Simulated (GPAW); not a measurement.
CdWO4 (P2/c), treated twice.

```
Cd W O
1.0
     5.04000    0.00000    0.00000
     0.00000    5.87010    0.00000
    -0.13096    0.00000    5.08241
Cd W O
2 2 8
Direct
  0.50000 0.69729 0.25000
  0.50000 0.30271 0.75000
  0.00000 0.17855 0.25000
  0.00000 0.82145 0.75000
  0.20180 0.09550 0.95040
  0.79820 0.09550 0.54960
  0.79820 0.90450 0.04960
  0.20180 0.90450 0.45040
  0.24200 0.37030 0.38390
  0.75800 0.37030 0.11610
  0.75800 0.62970 0.61610
  0.24200 0.62970 0.88390
```

The cell and positions come from the Crystallography Open Database and are kept as given unless a step says otherwise. Spin-orbit coupling is left out unless a run names it.

The first (GPAW, G0W0 on LDA, PAW, 4×2×4 mesh, 235 bands, screening to 78 eV, Godby-Needs plasmon pole) moved the gap on the mesh from 2.96 eV to 4.71 eV.

**Question.** What gap does the second give (GPAW, G0W0 on LDA, extrapolated in the cutoff, PAW, 4×2×4 mesh, screening to 130 eV, Godby-Needs plasmon pole)?

4.83 eV, that is +0.13 eV from the first. 

These stock PAW sets were not made for GW; the filled d or f shell of W lies in the frozen core, which bears on start and correction.

In the G0W0, extrapolated in the cutoff run levels were corrected at 2 k points alone, so a gap called «on the mesh» is the least over those, and an edge elsewhere would be missed.

Wall times in the study that this comes from, which may hold more runs than are used here (GPAW, LDA, CdWO4, 12 atoms, cutoff 600 eV), all on 8 MPI ranks of Arm Neoverse V1, shared host:

| run | k-mesh | bands | screening cutoff | frequencies | wall time |
| --- | --- | --- | --- | --- | --- |
| SCF | 6×4×6 | – | – | – | 1.9 min |
| states at fixed density | 4×2×4 | 516 | – | – | 9.1 min |
| G0W0 | 4×2×4 | 235 | 78 eV | plasmon pole | 9.6 min |
| G0W0 | 4×2×4 | – | 130 eV | plasmon pole | 52 min |

Each time is that of one step. Some steps read the files of earlier runs, which need not all be listed here.

[Paths, hosts, dates, memory and timing lines, banners, echoed tables and standing remarks are left out of the program output.]

[Logs are printed without paths, hosts, clocks, repeated set-up lines and the standing remarks that a program may print on its own settings, such as how far it seeks lower states.]

[Runs of the session that timed out or met a known fault of the program may be left out.]

[Hosts, paths, dates, database ids (printed as entryN), source tags and the programs' standing remarks are cut or masked in the printed files.]
